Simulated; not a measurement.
# LiBH4 (P6_3mc): a band-gap study from PBE to G0W0 at the band limit

The study climbs from cheap functionals to G0W0 on LiBH4 (P6_3mc) and then asks what each convergence step is worth.

Program: an electronic-structure code. Level of theory: density functionals, hybrids, G0W0, plane waves, PAW. Results are calculated unless marked as measured.

**1. Set-up**

The structure is hexagonal, space group P6_3mc (No. 186). Conventional cell: a = 4.203 Å, b = 4.203 Å, c = 7.420 Å, α = 90.00°, β = 90.00°, γ = 120.00°. Nearest to Li lie 7 H at 1.91 to 2.11 Å and 3 B at 2.50 Å. B has 4 H at 1.22 Å and 3 Li at 2.50 Å nearest. Nearest to H lie 1 B at 1.22 Å and 1 Li at 1.91 Å. Nearest to H lie 1 B at 1.22 Å. Farther neighbours are not listed.

The cell and positions are those that the Materials Project relaxed with its own functionals (PBE, PBE+U or r2SCAN), kept fixed. The default PAW set here is soft_2. Its files were made with PBE.

**2. PBE bands**

Levels along a band path, at the cheap level, show where the edges lie and whether the meshes to come will hold them.

This step: DFT, PBE, plane waves, PAW.

File input.yaml:

```yaml
crystal:
  lattice:
    - [4.2027826574, 0.0, 0.0]
    - [-2.1013913287, 3.6397165479, 0.0]
    - [0.0, 0.0, 7.42011763]
  atoms:
    - { symbol: Li, position: [0.33333333, 0.66666667, 0.11395377] }
    - { symbol: Li, position: [0.66666667, 0.33333333, 0.61395377] }
    - { symbol: B, position: [0.33333333, 0.66666667, 0.53559728] }
    - { symbol: B, position: [0.66666667, 0.33333333, 0.03559728] }
    - { symbol: H, position: [0.33333333, 0.66666667, 0.3712784] }
    - { symbol: H, position: [0.66666667, 0.33333333, 0.8712784] }
    - { symbol: H, position: [0.17516141, 0.35032282, 0.59138218] }
    - { symbol: H, position: [0.64967718, 0.82483859, 0.59138218] }
    - { symbol: H, position: [0.17516141, 0.82483859, 0.59138218] }
    - { symbol: H, position: [0.82483859, 0.64967718, 0.09138218] }
    - { symbol: H, position: [0.35032282, 0.17516141, 0.09138218] }
    - { symbol: H, position: [0.82483859, 0.17516141, 0.09138218] }
kpoints:
  mp_grid: { grid: [6, 6, 4] }
  band_path:
    path:
      - [[0.0, 0.0, 0.0], [0.4999999999996, 4.759106965887e-13, 0.0], [0.3333333333331, 0.333333333334, 0.0], [0.0, 0.0, 0.0], [0.0, 0.0, 0.5], [0.4999999999996, 4.759106965887e-13, 0.5], [0.3333333333331, 0.333333333334, 0.5], [0.0, 0.0, 0.5]]
      - [[0.4999999999996, 4.759106965887e-13, 0.5], [0.4999999999996, 4.759106965887e-13, 0.0]]
      - [[0.3333333333331, 0.333333333334, 0.5], [0.3333333333331, 0.333333333334, 0.0]]
    npoints: 10
hamiltonian:
  xc: pbe
scf:
  occupations: { method: fermi_dirac, width: 0.02 }
  n_extra_bands: 8
output:
  forces: true
  stress: true
  eigenvalues: true
  write_density: true
  write_potential: true
  elf: true
  volumetric_format: npy
```

Started as:

```console
$ dft run input.yaml --threads 3 --pin off --max-ram 64512MiB --backend cuda --events-out ev --progress --plain --runs-dir out --devices 1 --max-vram 24GiB  # rebuilt from the run's record
```

Numbers of over 12 decimals in the logs are rounded to 6 here.

Output:

```text
scf.n_extra_bands = 8 over 10 filled bands (N_el = 20.0): the run solves 18 bands
GPUs: using 1 of 1 available (devices: 1).
Engine: dft, x86_64-unknown-linux-gnu
Pseudopotentials: kind: paw
Pseudopotential: Li, paw, valence charge 3, recommended cutoff 420 eV (normal), Li.paw
Pseudopotential: B, paw, valence charge 3, recommended cutoff 420 eV (normal), B.paw
Pseudopotential: H, paw, valence charge 1, recommended cutoff 420 eV (normal), H.paw
Functional definition: PBE
  parameter kappa = 0.804
  parameter beta = 0.066725
  exchange = pbe_x(kappa = kappa, mu = beta*pi^2/3)
  correlation = pbe_c(beta = beta)
device memory: the entry about to start is reckoned to put 1.1 GiB on a device that reports 76.9 GiB free (of which the cap on the GPU budget leaves the run 24.0 GiB)
GPU FFT provider: cuFFT
GPU libraries: cuBLAS 13.8.2, cuFFT 12.4.0, cuSOLVER 12.3.4
Crystal: 12 atoms, lattice volume = 113.505 Å³
Basis set: ecut = 420 eV, 2191 PW (Γ), exchange–correlation on 60×60×100 points (8 copies of the dense FFT grid, shifted against one another)
Bands: 18, of which v1, the nominal top of the filled ones, is band 10 counted from 1 (9 counted from 0)
Symmetry: 12 space group operations
Space group: P63mc (ITA 186), of the structure as read, at distance tolerance 4.8e-5 Å
k-points: 21 of 144 (time reversal used)
Non-local potential: Li, projectors of the file, l = 0: 3, l = 1: 2, l = 2: 1
Non-local potential: B, projectors of the file, l = 0: 2, l = 1: 2, l = 2: 1
Non-local potential: H, projectors of the file, l = 0: 2, l = 1: 1
PAW form: soft (Blöchl's): semilocal exchange-correlation on the pseudo side does not see the compensation charge
PAW one-centre angular grid: Li, 110 points (default); XC on 64 Gauss nodes
PAW one-centre angular grid: B, 110 points (default); XC on 64 Gauss nodes
PAW one-centre angular grid: H, 110 points (default); XC on 64 Gauss nodes
Initial density: superposition of atomic densities (neutral atoms: chi_scale 0, normalization atom), corrected by the library's trained network
Initial wavefunctions: pseudopotential atomic-orbital guess
GPU buffer pool allocated for 45000 grid points (all kernels)
GPU transforms: local potential and band sums: pruned to the plane-wave sphere, on 30×30×50
Functional: x = pbe(κ = 0.804, μ = 0.219515), c = pbe(β = 0.066725)
SCF iter   1: F=—  HF=-851.887178 eV  |F-HF|=—  |Δ(HF+E_count)|=         —  Δρ=1.71e-3  dr2=3.24e-3  ethr=1.77e-3  ⟨swp⟩=7.3  Hψ=2434  notcnv=0
preconditioner: auto → Resta (q_TF=auto, 2.043 Å⁻¹)  ε∞=2.6  [insulator: Δε(μ)=6.797 eV  Ē_g=11.149 eV  σ=0.020 eV  W_gap=1.00  n_scr=22 (ndim 8)  ℏωp=13.9 eV  f_vac=0.091  D(μ)=0.00/eV (n_scr^D=0)  ε∞_Penn≈2.6]
SCF iter   2: F=—  HF=-851.887620 eV  |F-HF|=—  |Δ(HF+E_count)|=   4.42e-4  Δρ=1.00e-3  dr2=1.04e-3  ethr=1.62e-5  ⟨swp⟩=2.7  Hψ=738  notcnv=0  defer=84
SCF iter   3: F=—  HF=-851.888683 eV  |F-HF|=—  |Δ(HF+E_count)|=   1.06e-3  Δρ=1.25e-4  dr2=2.03e-5  ethr=5.19e-6  ⟨swp⟩=2.0  Hψ=547  notcnv=0  defer=84
SCF iter   4: F=—  HF=-851.888778 eV  |F-HF|=—  |Δ(HF+E_count)|=   9.44e-5  Δρ=4.27e-5  dr2=2.18e-6  ethr=1.01e-7  ⟨swp⟩=2.0  Hψ=629  notcnv=0  defer=84
iter 5 did not close the SCF: its close was put off for the readings that it lacked (scf_convergence_deferred on its scf_iter line)
SCF iter   5: F=-851.888784 eV  HF=-851.888784 eV  |F-HF|=1.29e-8  |Δ(HF+E_count)|=   6.27e-6  Δρ=8.10e-6  dr2=8.78e-8  ethr=1.09e-8  ⟨swp⟩=2.0  Hψ=437  notcnv=0  defer=84
SCF iter   6: F=-851.888784 eV  HF=-851.888784 eV  |F-HF|=1.06e-8  |Δ(HF+E_count)|=   3.35e-8  Δρ=1.71e-6  dr2=4.73e-9  ethr=4.39e-10  ⟨swp⟩=9.0  Hψ=2343  notcnv=0
SCF 1 converged in 6 iterations: F = -851.888784 eV  dr2 = 4.73e-9
[...]
device memory: the entry about to start is reckoned to put 2.5 GiB on a device that reports 75.2 GiB free (of which the cap on the GPU budget leaves the run 24.0 GiB)
NSCF: frozen V_eff on 93 k-points, pencils in batches of 32, up to order 80
SCF converged after 6 iterations
Free energy (F): -851.888784 eV
Harris-Foulkes:  -851.888784 eV  (|F-HF|=1.06e-8)
Internal energy: -851.888784 eV  (E = F + TS)
E sigma→0 (E₀):  -851.888784 eV
Fermi energy:    0.478719 eV
--- Per-component energies (eV) ---
  E_band       = -266.192475
  E_kinetic    = 254.360650
  E_local      = -623.585264  (includes V_loc(G=0)·N_el)
  E_nonlocal   = -30.702978
  E_hartree    = 184.313734
  E_xc         = -159.070148
  E_vxc        = -198.221146  (∫ρ·V_xc dr)
  E_paw        = -203.955828  (= ΣΔE_a)
  E_vpaw       = -36.661113  (= ΣTr[D̂ρ^β])
  E_aug_tail   = -0.010565  (compensation charges beyond the density's cutoff)
  E_ewald      = -273.238385
  E_smearing   = -0.000000  (= −TS)
  E_closure    = 0.000000  (closes the sum)
  Σ components = -851.888784   (vs F -851.888784, Δ=0.00e0)
--- Forces (eV/Å), atoms counted from 1 ---
  atom   1  Li     0.00000000    -0.00000000     0.00331091
  atom   2  Li     0.00000000     0.00000000     0.00331091
  atom   3  B      0.00000000     0.00000000     0.00391071
  atom   4  B      0.00000000    -0.00000000     0.00391071
  atom   5  H      0.00000000     0.00000000     0.00027625
  atom   6  H      0.00000000    -0.00000000     0.00027625
  atom   7  H      0.00000000     0.00547811    -0.00251599
  atom   8  H     -0.00474418    -0.00273906    -0.00251599
  atom   9  H      0.00474418    -0.00273906    -0.00251599
  atom  10  H      0.00000000    -0.00547811    -0.00251599
  atom  11  H      0.00474418     0.00273906    -0.00251599
  atom  12  H     -0.00474418     0.00273906    -0.00251599
  max |Σ_I F_I| component: 1.00e-4 eV/Å
--- Stress (GPa, compression-positive) ---
       -0.153941      -0.000000       0.000000
        0.000000      -0.153941       0.000000
        0.000000       0.000000      -0.024729
  P = ⅓ Tr σ = -0.1109 GPa (-1.109 kbar)
--- Band table (eV; the first three rows and the last of 21) ---
  k-point 0: bands = [... 6 lower, -2.9469, -2.9469, -2.9247, -2.9247, 4.0045, 4.7128, 5.3721, 5.4455, ... 4 higher]
  k-point 1: bands = [... 6 lower, -2.9433, -2.9433, -2.9276, -2.9276, 4.2208, 4.6943, 5.3870, 5.4549, ... 4 higher]
  k-point 2: bands = [... 6 lower, -2.9352, -2.9352, -2.9352, -2.9352, 4.5719, 4.5719, 5.5106, 5.5106, ... 4 higher]
  k-point 20: bands = [... 6 lower, -4.0084, -4.0084, -3.2276, -3.2276, 4.8546, 4.8546, 5.6554, 5.6554, ... 4 higher]
```

Wall time 10 s (1 × NVIDIA H100 80GB HBM3 (shared by 3 runs) with 3 threads of AMD EPYC 7R13 (Zen 3), shared host); peak memory 0.97 GiB.

Numbers from this step:

```
pressure             : -0.1109 GPa
filled bands         : 10
gap                  : 6.798 eV
valence top at       : Γ
conduction bottom at : k = (0.000, -0.500, 0.250)
least direct gap     : 6.929 eV
```

The gap is indirect, with the least direct gap 0.13 eV higher.

The electronic bands at the labelled points (eV, zero at the top of the highest nominally filled band):

```
    point  band 7  band 8  band 9  band 10  band 11  band 12  band 13  band 14
        Γ   -0.02   -0.02    0.00     0.00     6.93     7.64     8.30     8.37
  halfway   -0.80   -0.34   -0.23    -0.17     7.22     7.67     8.02     8.89
        M   -1.01   -0.59   -0.39    -0.37     6.83     7.31     8.44     9.59
  halfway   -1.00   -0.65   -0.60    -0.36     7.16     7.83     8.55     9.38
        K   -0.92   -0.92   -0.50    -0.50     7.56     8.35     8.35     9.36
  halfway   -0.91   -0.42   -0.37    -0.19     7.40     7.75     8.33     8.83
        Γ   -0.02   -0.02    0.00     0.00     6.93     7.64     8.30     8.37
  halfway   -0.02   -0.02    0.00     0.00     7.15     7.62     8.31     8.38
        A   -0.01   -0.01   -0.01    -0.01     7.50     7.50     8.44     8.44
  halfway   -0.61   -0.61   -0.26    -0.26     7.32     7.32     8.45     8.45
        L   -0.61   -0.61   -0.48    -0.48     6.98     6.98     8.51     8.51
  halfway   -0.90   -0.90   -0.35    -0.35     7.32     7.32     8.81     8.81
        H   -1.08   -1.08   -0.30    -0.30     7.78     7.78     8.58     8.58
  halfway   -0.72   -0.72   -0.29    -0.29     7.40     7.40     8.64     8.64
        A   -0.01   -0.01   -0.01    -0.01     7.50     7.50     8.44     8.44
jump to L   -0.61   -0.61   -0.48    -0.48     6.98     6.98     8.51     8.51
  halfway   -0.87   -0.56   -0.43    -0.40     6.80     7.26     8.64     8.71
        M   -1.01   -0.59   -0.39    -0.37     6.83     7.31     8.44     9.59
jump to H   -1.08   -1.08   -0.30    -0.30     7.78     7.78     8.58     8.58
  halfway   -1.02   -1.02   -0.39    -0.39     7.85     8.02     8.02     9.30
        K   -0.92   -0.92   -0.50    -0.50     7.56     8.35     8.35     9.36
```

Valence density in the ac plane at fractional y = 0.333, with atoms of Li and B and H within 0.2 Å of it. It is the smooth field of the valence electrons, not physical close to the nuclei.

Values in e/Å³, 24 rows by 14 columns, each cell a mean:
```
0.1 0.0 0.0 0.0 0.1 0.1 0.2 0.4 0.7 1.0 0.8 0.5 0.3 0.1
0.0 0.0 0.0 0.0 0.0 0.1 0.2 0.4 0.8 1.2 1.0 0.5 0.2 0.1
0.0 0.0 0.0 0.0 0.0 0.0 0.1 0.3 0.9 1.7 1.2 0.5 0.2 0.1
0.0 0.0 0.0 0.0 0.0 0.0 0.1 0.2 0.6 1.1 0.8 0.3 0.1 0.0
0.0 0.0 0.0 0.0 0.0 0.0 0.1 0.1 0.3 0.4 0.3 0.2 0.1 0.0
0.0 0.0 0.0 0.0 0.0 0.0 0.0 0.1 0.1 0.1 0.1 0.1 0.0 0.0
0.0 0.1 0.1 0.1 0.1 0.0 0.0 0.0 0.1 0.1 0.1 0.1 0.0 0.0
0.1 0.2 0.3 0.2 0.1 0.1 0.0 0.1 0.7 1.8 1.1 0.2 0.0 0.1
0.2 0.5 0.8 0.6 0.3 0.1 0.1 0.3 2.7 6.5 4.1 0.7 0.1 0.1
0.3 0.8 1.5 1.1 0.4 0.2 0.1 0.3 2.6 6.2 3.9 0.6 0.1 0.1
0.3 0.6 0.9 0.7 0.3 0.1 0.1 0.1 0.5 1.3 0.8 0.1 0.1 0.1
0.2 0.3 0.4 0.3 0.2 0.1 0.1 0.0 0.0 0.1 0.1 0.0 0.0 0.1
0.1 0.1 0.2 0.1 0.1 0.1 0.0 0.0 0.0 0.0 0.0 0.0 0.0 0.0
0.0 0.1 0.1 0.1 0.1 0.0 0.0 0.0 0.0 0.0 0.0 0.0 0.0 0.0
0.0 0.0 0.1 0.0 0.0 0.0 0.0 0.0 0.0 0.0 0.0 0.0 0.0 0.0
0.0 0.0 0.0 0.0 0.0 0.0 0.0 0.0 0.0 0.0 0.0 0.0 0.0 0.0
0.0 0.0 0.0 0.0 0.0 0.0 0.0 0.0 0.0 0.0 0.0 0.0 0.0 0.0
0.0 0.0 0.0 0.0 0.0 0.0 0.0 0.0 0.0 0.0 0.0 0.0 0.0 0.0
0.0 0.0 0.0 0.0 0.0 0.1 0.1 0.1 0.1 0.1 0.1 0.1 0.1 0.1
0.1 0.1 0.0 0.0 0.1 0.1 0.2 0.2 0.2 0.2 0.2 0.2 0.2 0.2
0.2 0.1 0.1 0.1 0.1 0.3 0.4 0.4 0.4 0.4 0.4 0.5 0.4 0.3
0.2 0.1 0.1 0.1 0.2 0.4 0.6 0.7 0.7 0.6 0.7 0.8 0.6 0.4
0.2 0.1 0.1 0.1 0.2 0.3 0.5 0.8 0.7 0.4 0.6 0.8 0.6 0.4
0.1 0.1 0.0 0.1 0.1 0.2 0.4 0.6 0.7 0.5 0.6 0.6 0.4 0.3
```
Columns run along a (4.2 Å), rows up along c (7.4 Å). Atoms in or near the plane, at fractional coordinates: Li at (0.67, 0.61), B at (0.67, 0.04), H at (0.67, 0.87), H at (0.18, 0.59).

Electrostatic potential energy in the ac plane at fractional y = 0.333, with atoms of Li and B and H within 0.2 Å of it. With pseudopotentials it is smooth inside the atoms' cores, unlike the true potential.

Ten even steps from '_' (-39 eV) to '@' (4 eV), each cell a mean:
```
@@@@@@@@@@@@@@##==::--##@@@@
@@@@@@@@@@@@@@%%##==**%%@@@@
@@@@@@@@@@@@@@@@++__--%%@@@@
@@@@@@@@@@@@@@@@**::++%%@@@@
@@@@@@@@@@@@@@@@%%%%%%@@@@@@
@@@@@@@@@@@@@@@@%%%%%%@@@@@@
@@@@@@@@@@@@@@%%%%####%%@@@@
@@@@@@@@@@@@%%##++--==**%%@@
@@##==**@@@@%%**::__..++%%@@
%%++__--%%@@%%**::__::++%%@@
@@##==**@@@@@@##++====##%%@@
@@@@@@@@@@@@@@%%%%####%%@@@@
@@@@@@@@@@@@@@@@@@%%@@@@@@@@
@@@@@@@@@@@@@@@@@@@@@@@@@@@@
@@@@@@@@@@@@@@@@@@@@@@@@@@@@
@@@@@@@@@@@@@@@@@@@@@@@@@@@@
@@@@@@@@@@@@@@@@@@@@@@@@@@@@
@@@@@@@@@@@@@@@@@@@@@@@@@@@@
@@@@@@@@@@@@@@@@@@@@@@@@@@@@
@@@@@@@@@@@@@@@@@@@@@@@@@@@@
@@@@@@@@@@@@@@%%##**##%%@@@@
@@@@@@@@@@@@%%**::__..++%%%%
@@@@@@@@@@@@%%==______--##@@
@@@@@@@@@@@@%%++______--%%@@
```
Columns run along a (4.2 Å; values clipped at the 3rd and 97th percentile), rows up along c (7.4 Å). Atoms in or near the plane, at fractional coordinates: Li at (0.67, 0.61), B at (0.67, 0.04), H at (0.67, 0.87), H at (0.18, 0.59).

**3. LDA**

A second semilocal functional shows how much of the gap hangs on that choice alone.

This step: DFT, LDA, plane waves, PAW.

input.yaml: that of step 2 with these lines changed.

```diff
@@ -22,10 +22,14 @@
     path:
-      - [[0.0, 0.0, 0.0], [0.4999999999996, 4.759106965887e-13, 0.0], [0.3333333333331, 0.333333333334, 0.0], [0.0, 0.0, 0.0], [0.0, 0.0, 0.5], [0.4999999999996, 4.759106965887e-13, 0.5], [0.3333333333331, 0.333333333334, 0.5], [0.0, 0.0, 0.5]]
-      - [[0.4999999999996, 4.759106965887e-13, 0.5], [0.4999999999996, 4.759106965887e-13, 0.0]]
-      - [[0.3333333333331, 0.333333333334, 0.5], [0.3333333333331, 0.333333333334, 0.0]]
-    npoints: 10
+      - [0.0, 0.0, 0.0]
+      - [0.5, 0.0, 0.0]
+      - [0.3333333333, 0.3333333333, 0.0]
+      - [0.0, 0.0, 0.5]
+      - [0.5, 0.0, 0.5]
+      - [0.3333333333, 0.3333333333, 0.5]
+      - [0.0, -0.5, 0.25]
+    npoints: 1
 hamiltonian:
-  xc: pbe
+  xc: lda
 scf:
-  occupations: { method: fermi_dirac, width: 0.02 }
+  occupations: { method: fixed }
   n_extra_bands: 8
@@ -35,5 +39 @@
   eigenvalues: true
-  write_density: true
-  write_potential: true
-  elf: true
-  volumetric_format: npy
```

Output:

```text
[...]
GPUs: using 1 of 1 available (devices: 1).
[...]
GPU FFT provider: cuFFT
GPU libraries: cuBLAS 13.8.2, cuFFT 12.4.0, cuSOLVER 12.3.4
Crystal: 12 atoms, lattice volume = 113.505 Å³
Basis set: ecut = 420 eV, 2191 PW (Γ)
Bands: 18, of which v1, the nominal top of the filled ones, is band 10 counted from 1 (9 counted from 0)
Symmetry: 12 space group operations
[...]
k-point 0: bands = [... 6 lower, -3.0424, -3.0424, -3.0161, -3.0161, 3.5192, 4.2052, 4.9066, 5.0103, ... 4 higher]
  k-point 1: bands = [... 6 lower, -3.0381, -3.0381, -3.0196, -3.0196, 3.7267, 4.1815, 4.9302, 5.0142, ... 4 higher]
  k-point 2: bands = [... 6 lower, -3.0285, -3.0285, -3.0285, -3.0285, 4.0558, 4.0558, 5.0585, 5.0585, ... 4 higher]
  k-point 20: bands = [... 6 lower, -4.1659, -4.1659, -3.3355, -3.3355, 4.3096, 4.3096, 5.1056, 5.1056, ... 4 higher]
[key lines of the parts left out:]
SCF converged after 7 iterations
Free energy (F): -831.083111 eV
Fermi energy:    -3.016072 eV
P = ⅓ Tr σ = -1.6508 GPa (-16.508 kbar)
```

The job ended after 4.7 s (1 × NVIDIA H100 80GB HBM3 (shared by 3 runs) with 3 threads; peak memory 0.92 GiB; 2.8 s of CPU time).

Numbers from this step:

```
pressure             : -1.651 GPa
gap                  : 6.355 eV
valence top at       : Γ
conduction bottom at : k = (0.000, -0.500, 0.250)
least direct gap     : 6.535 eV
```

The gap stands −0.44 eV against PBE.

**4. r2SCAN**

r2SCAN sits between gradient functionals and hybrids in what it does to gaps, at little more than semilocal cost.

This step: DFT, r2SCAN, plane waves, PAW.

input.yaml: that of step 3 with these lines changed.

```diff
@@ -31,3 +31,3 @@
 hamiltonian:
-  xc: lda
+  xc: r2scan
 scf:
```

Output:

```text
[...]
GPUs: using 1 of 1 available (devices: 1).
[...]
GPU FFT provider: cuFFT
GPU libraries: cuBLAS 13.8.2, cuFFT 12.4.0, cuSOLVER 12.3.4
Crystal: 12 atoms, lattice volume = 113.505 Å³
Basis set: ecut = 500 eV, 2925 PW (Γ), exchange–correlation on 128×128×240 points (64 copies of the dense FFT grid, shifted against one another)
[...]
k-point 0: bands = [... 6 lower, -3.3005, -3.3005, -3.2793, -3.2793, 4.1704, 4.8401, 5.6362, 5.7923, ... 4 higher]
  k-point 1: bands = [... 6 lower, -3.2972, -3.2972, -3.2822, -3.2822, 4.3761, 4.8195, 5.6639, 5.8008, ... 4 higher]
  k-point 2: bands = [... 6 lower, -3.2893, -3.2893, -3.2893, -3.2893, 4.7001, 4.7001, 5.8595, 5.8595, ... 4 higher]
  k-point 20: bands = [... 6 lower, -4.3829, -4.3829, -3.5852, -3.5852, 4.9822, 4.9822, 5.7815, 5.7815, ... 4 higher]
[key lines of the parts left out:]
SCF converged after 6 iterations
Free energy (F): -854.990811 eV
Fermi energy:    -3.279336 eV
P = ⅓ Tr σ = -1.0069 GPa (-10.069 kbar)
```

It took 5.3 s on 1 × NVIDIA H100 80GB HBM3 (shared by 3 runs) with 3 threads; peak memory 1.1 GiB; 5.8 s of CPU time.

Numbers from this step:

| Item | Value |
| --- | --- |
| pressure | -1.007 GPa |
| gap | 7.233 eV |
| valence top at | Γ |
| conduction bottom at | k = (0.000, -0.500, 0.250) |
| least direct gap | 7.450 eV |

The gap stands +0.43 eV against PBE.

**5. HSE06**

HSE06 mixes in a quarter of exact exchange at short range. Exchange couples all pairs of k points, which makes a full band path dear, so levels are read on the mesh and at chosen points.

This step: DFT, HSE06, plane waves, PAW.

input.yaml: that of step 4 with these lines changed.

```diff
@@ -19,3 +19,3 @@
 kpoints:
-  mp_grid: { grid: [6, 6, 4] }
+  mp_grid: { grid: [6, 6, 2] }
   band_path:
@@ -31,3 +31,3 @@
 hamiltonian:
-  xc: r2scan
+  xc: hse06
 scf:
```

Output:

```text
[...]
--- Band table (eV; the first three rows and the last of 14) ---
  k-point 0: bands = [... 6 lower, -3.8636, -3.8636, -3.8439, -3.8439, 4.4117, 5.0774, 5.8614, 5.9353, ... 4 higher]
  k-point 1: bands = [... 6 lower, -3.8533, -3.8533, -3.8533, -3.8533, 4.9428, 4.9428, 6.0004, 6.0004, ... 4 higher]
  k-point 2: bands = [... 6 lower, -4.2962, -4.0537, -4.0439, -3.9211, 4.7231, 5.0612, 5.8175, 6.0212, ... 4 higher]
  k-point 13: bands = [... 6 lower, -5.0054, -5.0054, -4.1643, -4.1643, 5.2251, 5.2251, 6.0591, 6.0591, ... 4 higher]
[key lines of the parts left out:]
Free energy (F): -852.621875 eV
Fermi energy:    -3.843871 eV
P = ⅓ Tr σ = -0.8003 GPa (-8.003 kbar)
```

Wall time 25 s (1 × NVIDIA H100 80GB HBM3 (shared by 3 runs) with 3 threads); peak memory 1.9 GiB; 41 s of CPU time.

Numbers from this step:

```yaml
gap: 8.052 eV
valence_top_at: Γ
conduction_bottom_at: k = (0.000, -0.500, 0.250)
least_direct_gap: 8.256 eV
```

The gap stands +1.25 eV against PBE.

[end of part 1 of 3]

[Paths, hosts, dates, memory and timing lines, banners, echoed tables and standing remarks are left out of the program output.]

[Logs are printed without paths, hosts, clocks, repeated set-up lines and the standing remarks that a program may print on its own settings, such as how far it seeks lower states.]

[Runs of the session that timed out or met a known fault of the program may be left out.]

[Cells called generated may have been cut or substituted from an entry of the Crystallography Open Database or the Materials Project.]

[Hosts, paths, dates, database ids (printed as entryN), source tags and the programs' standing remarks are cut or masked in the printed files.]
